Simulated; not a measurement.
# TlBr (Pm-3m) at temperature and pressure, part 2 of 3

Wanted: expansion, heat capacity and stiffness of TlBr along isobars.

DFT PBE, scalar-relativistic, plane waves, PAW.

So far. Step 2 (A first coarse run): The start is under 1.4 GPa at this level and looks like an insulator or semiconductor on this mesh. Step 4 (Tight relaxation): The residual pressure is -0.0017 GPa, small enough for phonons.

### 6. Relaxation under pressure, pressure 2 GPa

The study at pressure needs a start near its own equilibrium, so the cell is first relaxed to that pressure.

File input.yaml:

```yaml
crystal:
  lattice:
    - [4.052835551, 0.0, 0.0]
    - [0.0, 4.052835551, 0.0]
    - [0.0, 0.0, 4.052835551]
  atoms:
    - { symbol: Tl, position: [0.0, 0.0, 0.0] }
    - { symbol: Br, position: [0.5, 0.5, 0.5] }
kpoints:
  mp_grid: { grid: [8, 8, 8] }
hamiltonian:
  xc: pbe
scf:
  occupations: { method: fixed }
output:
  forces: true
  stress: true
  eigenvalues: true
relax:
  adjacent_minimum: "off"
  f_tol: 0.001
  max_steps: 60
  cell: { stress_tol: 0.05, p_target: 2.0 }
```

Launch:

```
> dft run input.yaml --threads 4 --pin off --max-ram 8192MiB --backend cpu --events-out ev --progress --plain --runs-dir out
```

Numbers of over 12 decimals in the logs are rounded to 6 here.

Output:

```text
[...]
Crystal: 2 atoms, lattice volume = 66.570 Å³
Basis set: ecut = 420 eV, 1309 PW (Γ), exchange–correlation on 60×60×60 points (8 copies of the dense FFT grid, shifted against one another)
Bands: 14, of which v1, the nominal top of the filled ones, is band 10 counted from 1 (9 counted from 0)
Symmetry: 48 space group operations
[...]
k-points: 35 of 512
[...]
k-point 34: bands = [... 6 lower, 2.8029, 3.4742, 3.4742, 3.4742, 7.5628, 7.5628, 7.5628, 18.5117]
--- Relaxed structure (4 steps of the walk, 4 accepted, 1 SCFs on fresh bases) ---
[...]
cell:  # Å, volume = 61.3038 Å³
    - [3.943021, 0, 0]
    - [0, 3.943021, 0.0]
    - [0, 0.0, 3.943021]
  atoms:
    - { symbol: Tl, position: [0, 0, 0] }
    - { symbol: Br, position: [0.5, 0.5, 0.5] }
[key lines of the parts left out:]
SCF converged after 5 iterations
Free energy (F): -14228.976518 eV
Fermi energy:    5.544856 eV
P = ⅓ Tr σ = 2.0017 GPa (20.017 kbar)
```

Run time: 2.9 s. Hardware: 4 threads of Arm Neoverse V2, shared host; peak memory 0.34 GiB.

Step by step:

```
step  energy less that of the first step (eV)  largest force component (eV/Å)  pressure (GPa)  volume (Å³)
   1                                   0.0000                          0.0000            0.00        66.57
   2                                   0.0105                          0.0000            1.13        63.28
   3                                   0.0335                          0.0000            2.16        60.98
   4                                   0.0294                          0.0000            2.00        61.30
  5*                                   0.0302                          0.0000            2.00        61.30
```

Relaxation steps marked * repeat the geometry before them on a plane-wave basis chosen anew for their cell, so energy and pressure can jump there.

Forces are held to the 48 operations that the run works with; a distortion that breaks them can't arise in this run.

```
conventional cell, symmetrised  before  after  change
                         a (Å)   4.053  3.943  -2.7 %
                         b (Å)   4.053  3.943  -2.7 %
                         c (Å)   4.053  3.943  -2.7 %
              volume (Å³/atom)   33.28  30.65  -7.9 %
```

Final coordinates:

```cif
data_structure
_symmetry_space_group_name_H-M 'P 1'
_symmetry_Int_Tables_number 1
_cell_length_a 3.9430
_cell_length_b 3.9430
_cell_length_c 3.9430
_cell_angle_alpha 90.000
_cell_angle_beta 90.000
_cell_angle_gamma 90.000
_cell_volume 61.30
loop_
_atom_site_label
_atom_site_type_symbol
_atom_site_fract_x
_atom_site_fract_y
_atom_site_fract_z
_atom_site_occupancy
Tl1 Tl 0.00000 0.00000 0.00000 1
Br2 Br 0.50000 0.50000 0.50000 1
```

Numbers from this step:

| Property | Result |
| --- | --- |
| pressure | 2.002 GPa |
| gap on the k-mesh | 1.778 eV |
| volume per atom | 30.65 Å³ |

### 7. The quasi-harmonic study, pressure 2 GPa

Thermal expansion follows from how the free energy of the vibrations (and of the electrons in a metal) changes with strain, so the program makes strained cells, their phonons and a fit in one run.

input.yaml, the sections that differ from step 6:

```yaml
crystal:
  lattice:
    - [3.943021108, 0.0, 0.0]
    - [0.0, 3.943021108, 0.0]
    - [0.0, 0.0, 3.943021108]
  atoms:
    - { symbol: Tl, position: [0.0, 0.0, 0.0] }
    - { symbol: Br, position: [0.5, 0.5, 0.5] }
output:
  eigenvalues: true
phonons:
  method: dfpt
  qmesh: [4, 4, 4]
  temperatures: { t_max: 500.0, t_step: 25 }
  thermal_expansion: { pressure: 2.0 }
# kpoints, hamiltonian, scf: as in step 6
# relax: removed
```

Output:

```text
[...]
Crystal: 2 atoms, lattice volume = 61.304 Å³
Basis set: ecut = 487.2 eV, 1503 PW (Γ), exchange–correlation on 60×60×60 points (8 copies of the dense FFT grid, shifted against one another)
Bands: 14, of which v1, the nominal top of the filled ones, is band 10 counted from 1 (9 counted from 0)
Symmetry: 48 space group operations
[...]
k-points: 35 of 512
[...]
SCF iter   1: F=—  HF=-14228.979153 eV  |F-HF|=—  |Δ(HF+E_count)|=         —  Δρ=3.62e-4  dr2=6.23e-5  ethr=1.77e-3  ⟨swp⟩=4.9  Hψ=2330  notcnv=0  defer=63
[...]
SCF iter   9: F=-14228.978203 eV  HF=-14228.978203 eV  |F-HF|=7.28e-12  |Δ(HF+E_count)|=  1.82e-11  Δρ=1.40e-7  dr2=1.96e-11  ethr=1.00e-12  ⟨swp⟩=8.4  Hψ=2971  notcnv=0
SCF 1 converged in 9 iterations: F = -14228.978203 eV  dr2 = 1.96e-11
[...]
relax step   1: F+E_penalty+E_count = -14228.97820304 eV  Δ(F+E_penalty+E_count) = +0.000e0 eV  max|allowed force component| = 6.903e-30 eV/Å  Δτ_max = 0.0000 Å  (9 SCF iters, accepted)
SCF converged after 9 iterations
Free energy (F): -14228.978203 eV
[...]
Internal energy: -14228.978203 eV  (E = F + TS)
E sigma→0 (E₀):  -14228.978203 eV
Fermi energy:    5.544869 eV
[...]
--- Stress (GPa, compression-positive) ---
        2.000986       0.000000       0.000000
        0.000000       2.000986       0.000000
        0.000000      -0.000000       2.000986
  P = ⅓ Tr σ = 2.0010 GPa (20.010 kbar)
--- Band table (eV; the first three rows and the last of 35) ---
  k-point 0: bands = [... 6 lower, 0.8268, 4.1068, 4.1068, 4.1068, 12.4669, 12.4669, 12.8628, 12.8628]
  k-point 1: bands = [... 6 lower, 0.6715, 4.1773, 4.1773, 4.2079, 11.3302, 12.5629, 12.6257, 12.6257]
  k-point 2: bands = [... 6 lower, 0.3101, 4.3568, 4.3568, 4.5400, 9.6300, 12.0634, 12.0634, 12.8368]
  k-point 34: bands = [... 6 lower, 2.8032, 3.4740, 3.4740, 3.4740, 7.5626, 7.5626, 7.5626, 18.5109]
── thermal expansion: 3 new cells, 3 in all ──
thermal expansion: relaxation of cell 2
thermal expansion: relaxation of cell 3
── thermal expansion: 2 new cells, 5 in all ──
thermal expansion: relaxation of cell 4
thermal expansion: lower-state search of cell 4
thermal expansion: phonons of cell 4
thermal expansion: relaxation of cell 5
thermal expansion: phonons of cell 5
── thermal expansion: 8 new cells, 13 in all ──
thermal expansion: relaxation of cell 6
thermal expansion: relaxation of cell 7
thermal expansion: relaxation of cell 8
thermal expansion: relaxation of cell 9
thermal expansion: relaxation of cell 10
thermal expansion: relaxation of cell 11
thermal expansion: relaxation of cell 12
thermal expansion: relaxation of cell 13
thermal expansion: phonons of cell 6
thermal expansion: phonons of cell 7
thermal expansion: phonons of cell 8
thermal expansion: phonons of cell 9
thermal expansion: phonons of cell 10
WARN: thermal expansion: vibrations_at_or_below_zero in the phonons of 2 cells: 9, 10
--- Relaxed structure (1 steps of the walk, 1 accepted, 0 SCFs on fresh bases) ---
  F+E_penalty+E_count = -14228.97820304 eV   max|allowed force component| = 6.903e-30 eV/Å
  atoms:
    - { symbol: Tl, position: [0.0, 0.0, 0.0] }
    - { symbol: Br, position: [0.5, 0.5, 0.5] }
--- Thermal expansion: 13 cells in 3 rounds, 2 GPa ---
  no lower state was reached at cell 4
  without vibrations: a 3.94307, b 3.94307, c 3.94307 Å, V 61.3059 Å³, B 29.46 GPa
  at 0 K: a 3.94924, b 3.94924, c 3.94924 Å, V 61.5944 Å³, B 28.94 GPa
  zero-point expansion: a +0.157, b +0.157, c +0.157, V +0.471 %
      T/K        a/Å        b/Å        c/Å       V/Å³ | expansion of a, b, c, V (1e-6/K)   | that of V in the mean from 25 °C | C_P, C_V (J/mol K of the cell) | B_T, B_S (GPa)
     0.00    3.94924    3.94924    3.94924    61.5944 |    0.00    0.00    0.00    0.00 |       - |     0.000     0.000 |    28.94    28.94
    50.00    3.95360    3.95360    3.95360    61.7987 |   38.68   38.68   38.68  116.03 |       - |    40.881    40.178 |    28.04    28.53
   100.00    3.96236    3.96236    3.96236    62.2102 |   48.73   48.73   48.73  146.18 |       - |    49.209    47.127 |    26.00    27.15
   150.00    3.97294    3.97294    3.97294    62.7099 |   58.65   58.65   58.65  175.95 |       - |    52.709    48.666 |    23.05    24.97
   200.00    3.98622    3.98622    3.98622    63.3408 |   77.26   77.26   77.26  231.79 |       - |    56.948    49.223 |    18.85    21.80
   250.00    4.00601    4.00601    4.00601    64.2887 |  134.68  134.68  134.68  404.05 |       - |    68.873    49.488 |    12.27    17.07
   298.15  the crystal comes to no rest above 275 K within reach of its cells
   325.00  the crystal comes to no rest above 275 K within reach of its cells
   375.00  the crystal comes to no rest above 275 K within reach of its cells
   425.00  the crystal comes to no rest above 275 K within reach of its cells
   475.00  the crystal comes to no rest above 275 K within reach of its cells
   500.00  the crystal comes to no rest above 275 K within reach of its cells
  the static fit leaves 0.001 meV an atom of the energies and, of the stresses, 0.000 GPa of each cell's largest along a strain (root mean squares over the cells), whose Pulay part it has at -0.008 GPa
  vibrations' free energy: its fit leaves 0.0090 meV an atom at the most
  it lacks s^4 (s along the path, t across it), for the cells that are left out
  the electrons' free energy at temperature is not in it: every band gap is over 0.52 eV
  free energies summed between the sampled wave vectors
  estimated error of the fitted expansion in any direction: up to 72419.886e-6/K, at 275 K (an estimate, not a bound: it was exceeded on models of known expansion)
  by sums over the sampled wave vectors an expansion of the volume parts by up to 221.93e-6/K
  by a static energy of one degree less an expansion of the volume parts by up to 28.48e-6/K
  vibrations at or below zero in cell 9 at the wave vectors that are sampled (0.234 modes a cell, the lowest at -9.6 cm⁻¹): the cell is left out of the free energy
  vibrations at or below zero in cell 9 between the wave vectors that are sampled (0.075 modes a cell, the lowest at -9.6 cm⁻¹): the cell is left out of the free energy
[...]
band gaps on the cells' k-points are 1.692 to 2.096 eV
  vibrations_at_or_below_zero in the phonons of 2 cells: 9, 10
```

It took 20 min on 4 threads; peak memory 1 GiB; 77 min of CPU time.

This step gave:

| Item | Value |
| --- | --- |
| pressure | 2.001 GPa |

Strained cells of the study; zero-point energy where phonons were solved; the pressures are stresses at a fixed cutoff and can carry an offset from the finite basis. Expansion cells, by row:

```
cell  |a| (Å)  |b| (Å)  |c| (Å)  V (Å³/atom)  E - E_lowest (meV/atom)  pressure, compression positive (GPa)  gap (eV)  zero-point energy (meV/atom)
   1    3.943    3.943    3.943        30.65                    15.09                                 1.993     1.778                             -
   2    3.975    3.975    3.975        31.39                    7.409                                 1.327     1.844                             -
   3    3.912    3.912    3.912        29.93                    25.78                                 2.738     1.709                             -
   4    3.943    3.943    3.943        30.66                    14.98                                 1.984     1.779                         10.26
   5    3.963    3.963    3.963        31.12                    9.854                                 1.559     1.821                         9.867
   6    3.971    3.971    3.971         31.3                    8.192                                 1.404     1.836                         9.716
   7    3.998    3.998    3.998        31.96                    3.518                                 0.879     1.892                         9.163
   8    4.026    4.026    4.026        32.62                    0.829                                 0.405     1.945                         8.593
   9    4.054    4.054    4.054        33.31                        0                                -0.023     1.995                         7.987
  10    4.082    4.082    4.082           34                    0.921                                -0.407     2.043                         7.338
  11    3.904    3.904    3.904        29.76                    28.81                                 2.928     1.692                             -
  12    3.924    3.924    3.924        30.21                    21.28                                  2.44     1.736                             -
  13    4.114    4.114    4.114        34.83                     4.01                                -0.801     2.096                             -
```

Quasi-harmonic; a, b, c are the run's own cell vectors. Expansion, by row:

```
T (K)  a (Å)  b (Å)  c (Å)  alpha (deg)  beta (deg)  gamma (deg)  cell volume (Å³/cell)  alpha_a (1e-6/K)  alpha_b (1e-6/K)  alpha_c (1e-6/K)  alpha_V (1e-6/K)  C_P (J/mol-atom/K)  C_V (J/mol-atom/K)  S (J/mol-atom/K)  B_T (GPa)  B_S (GPa)  Grueneisen  extrapolation  fit error (1e-6/K)
    0  3.949  3.949  3.949           90          90           90                  61.59                 0                 0                 0                 0                   0                   0                 0      28.94      28.94           -              0                   0
   25   3.95   3.95   3.95           90          90           90                  61.65             25.14             25.14             25.14             75.41               12.62               12.54              7.71      28.73      28.91       3.207              0                0.27
   50  3.954  3.954  3.954           90          90           90                   61.8             38.68             38.68             38.68               116               20.44               20.09             19.36      28.04      28.53       3.014              0                1.92
   75  3.958  3.958  3.958           90          90           90                  61.99             44.48             44.48             44.48             133.4               23.23               22.56             28.25      27.12      27.94       2.995              0                3.37
  100  3.962  3.962  3.962           90          90           90                  62.21             48.73             48.73             48.73             146.2               24.61               23.56             35.14         26      27.15       3.022              0                3.85
  125  3.967  3.967  3.967           90          90           90                  62.45             53.16             53.16             53.16             159.5               25.53               24.06             40.73      24.66      26.17       3.073              0                3.05
  150  3.973  3.973  3.973           90          90           90                  62.71             58.65             58.65             58.65             175.9               26.35               24.33             45.46      23.05      24.97       3.148              0                0.52
  175  3.979  3.979  3.979           90          90           90                     63             66.14             66.14             66.14             198.4               27.27                24.5             49.59      21.15      23.53       3.249              0                6.87
  200  3.986  3.986  3.986           90          90           90                  63.34             77.26             77.26             77.26             231.8               28.47               24.61             53.31      18.85       21.8       3.385              0               21.07
  225  3.995  3.995  3.995           90          90           90                  63.75             95.86             95.86             95.86             287.6                30.4               24.69             56.76         16      19.71       3.578              0               52.97
  250  4.006  4.006  4.006           90          90           90                  64.29             134.7             134.7             134.7             404.1               34.44               24.74             60.14      12.27      17.07       3.878              0                 126
  275  4.025  4.025  4.025           90          90           90                  65.21             299.8             299.8             299.8             899.5                52.4               24.79             63.97       6.32      13.36       4.502              0               72420
```

Table of expansion coefficient by temperature; values in 1e-6/K:

```
temperature (K)  volume  principal 1
              0       0            0
             25    75.4         25.1
             50     116         38.7
             75     133         44.5
            100     146         48.7
            125     159         53.2
            150     176         58.6
            175     198         66.1
            200     232         77.3
            225     288         95.9
            250     404          135
            275     899          300
```

### 8. Relaxation under pressure, pressure 10 GPa

The study at pressure needs a start near its own equilibrium, so the cell is first relaxed to that pressure.

input.yaml, the sections that differ from step 7:

```yaml
crystal:
  lattice:
    - [4.052835551, 0.0, 0.0]
    - [0.0, 4.052835551, 0.0]
    - [0.0, 0.0, 4.052835551]
  atoms:
    - { symbol: Tl, position: [0.0, 0.0, 0.0] }
    - { symbol: Br, position: [0.5, 0.5, 0.5] }
output:
  forces: true
  stress: true
  eigenvalues: true
relax:
  adjacent_minimum: "off"
  f_tol: 0.001
  max_steps: 60
  cell: { stress_tol: 0.05, p_target: 10.0 }
# kpoints, hamiltonian, scf: as in step 7
# phonons: removed
```

Output:

```text
[...]
Crystal: 2 atoms, lattice volume = 66.570 Å³
Basis set: ecut = 420 eV, 1309 PW (Γ), exchange–correlation on 60×60×60 points (8 copies of the dense FFT grid, shifted against one another)
Bands: 14, of which v1, the nominal top of the filled ones, is band 10 counted from 1 (9 counted from 0)
Symmetry: 48 space group operations
[...]
k-points: 35 of 512
[...]
k-point 34: bands = [... 6 lower, 5.2621, 5.2621, 5.2621, 5.5412, 9.4190, 9.4190, 9.4190, 22.3927]
--- Relaxed structure (5 steps of the walk, 5 accepted, 1 SCFs on fresh bases) ---
[...]
cell:  # Å, volume = 51.3402 Å³
    - [3.716658, 0, 0]
    - [0, 3.716658, 0.0]
    - [0, 0, 3.716658]
  atoms:
    - { symbol: Tl, position: [0, 0, 0] }
    - { symbol: Br, position: [0.500000, 0.500000, 0.5] }
[key lines of the parts left out:]
SCF converged after 6 iterations
Free energy (F): -14228.643238 eV
Fermi energy:    8.361752 eV
P = ⅓ Tr σ = 9.9599 GPa (99.599 kbar)
```

Wall time 3.7 s (4 threads); peak memory 0.34 GiB.

The steps of the relaxation:

```
step  energy less that of the first step (eV)  largest force component (eV/Å)  pressure (GPa)  volume (Å³)
   1                                   0.0000                          0.0000            0.00        66.57
   2                                   0.1062                          0.0000            4.35        57.30
   3                                   0.5354                          0.0000           13.38        48.93
   4                                   0.3363                          0.0000            9.48        51.76
   5                                   0.3616                          0.0000            9.99        51.34
  6*                                   0.3635                          0.0000            9.96        51.34
```

Relaxation steps marked * repeat the geometry before them on a plane-wave basis chosen anew for their cell, so energy and pressure can jump there.

Forces are held to the 48 operations that the run works with; a distortion that breaks them can't arise in this run.

```
conventional cell, symmetrised  before  after   change
                         a (Å)   4.053  3.717   -8.3 %
                         b (Å)   4.053  3.717   -8.3 %
                         c (Å)   4.053  3.717   -8.3 %
              volume (Å³/atom)   33.28  25.67  -22.9 %
```

The relaxed structure:

```xyz
2
Lattice="3.7167 0.0000 0.0000 0.0000 3.7167 0.0000 0.0000 0.0000 3.7167" Properties=species:S:1:pos:R:3 pbc="T T T"
Tl    0.0000    0.0000    0.0000
Br    1.8583    1.8583    1.8583
```

This step gave:

```yaml
pressure: 9.960 GPa
gap_on_the_k_mesh: 1.057 eV
volume_per_atom: 25.67 Å³
```

(Continued in part 3 of 3.)

[Logs are printed without paths, hosts, clocks, repeated set-up lines and the standing remarks that a program may print on its own settings, such as how far it seeks lower states.]

[Hosts, paths, dates, database ids (printed as entryN), source tags and the programs' standing remarks are cut or masked in the printed files.]

[A step with changed settings may run another functional than the one named; its input shows which.]
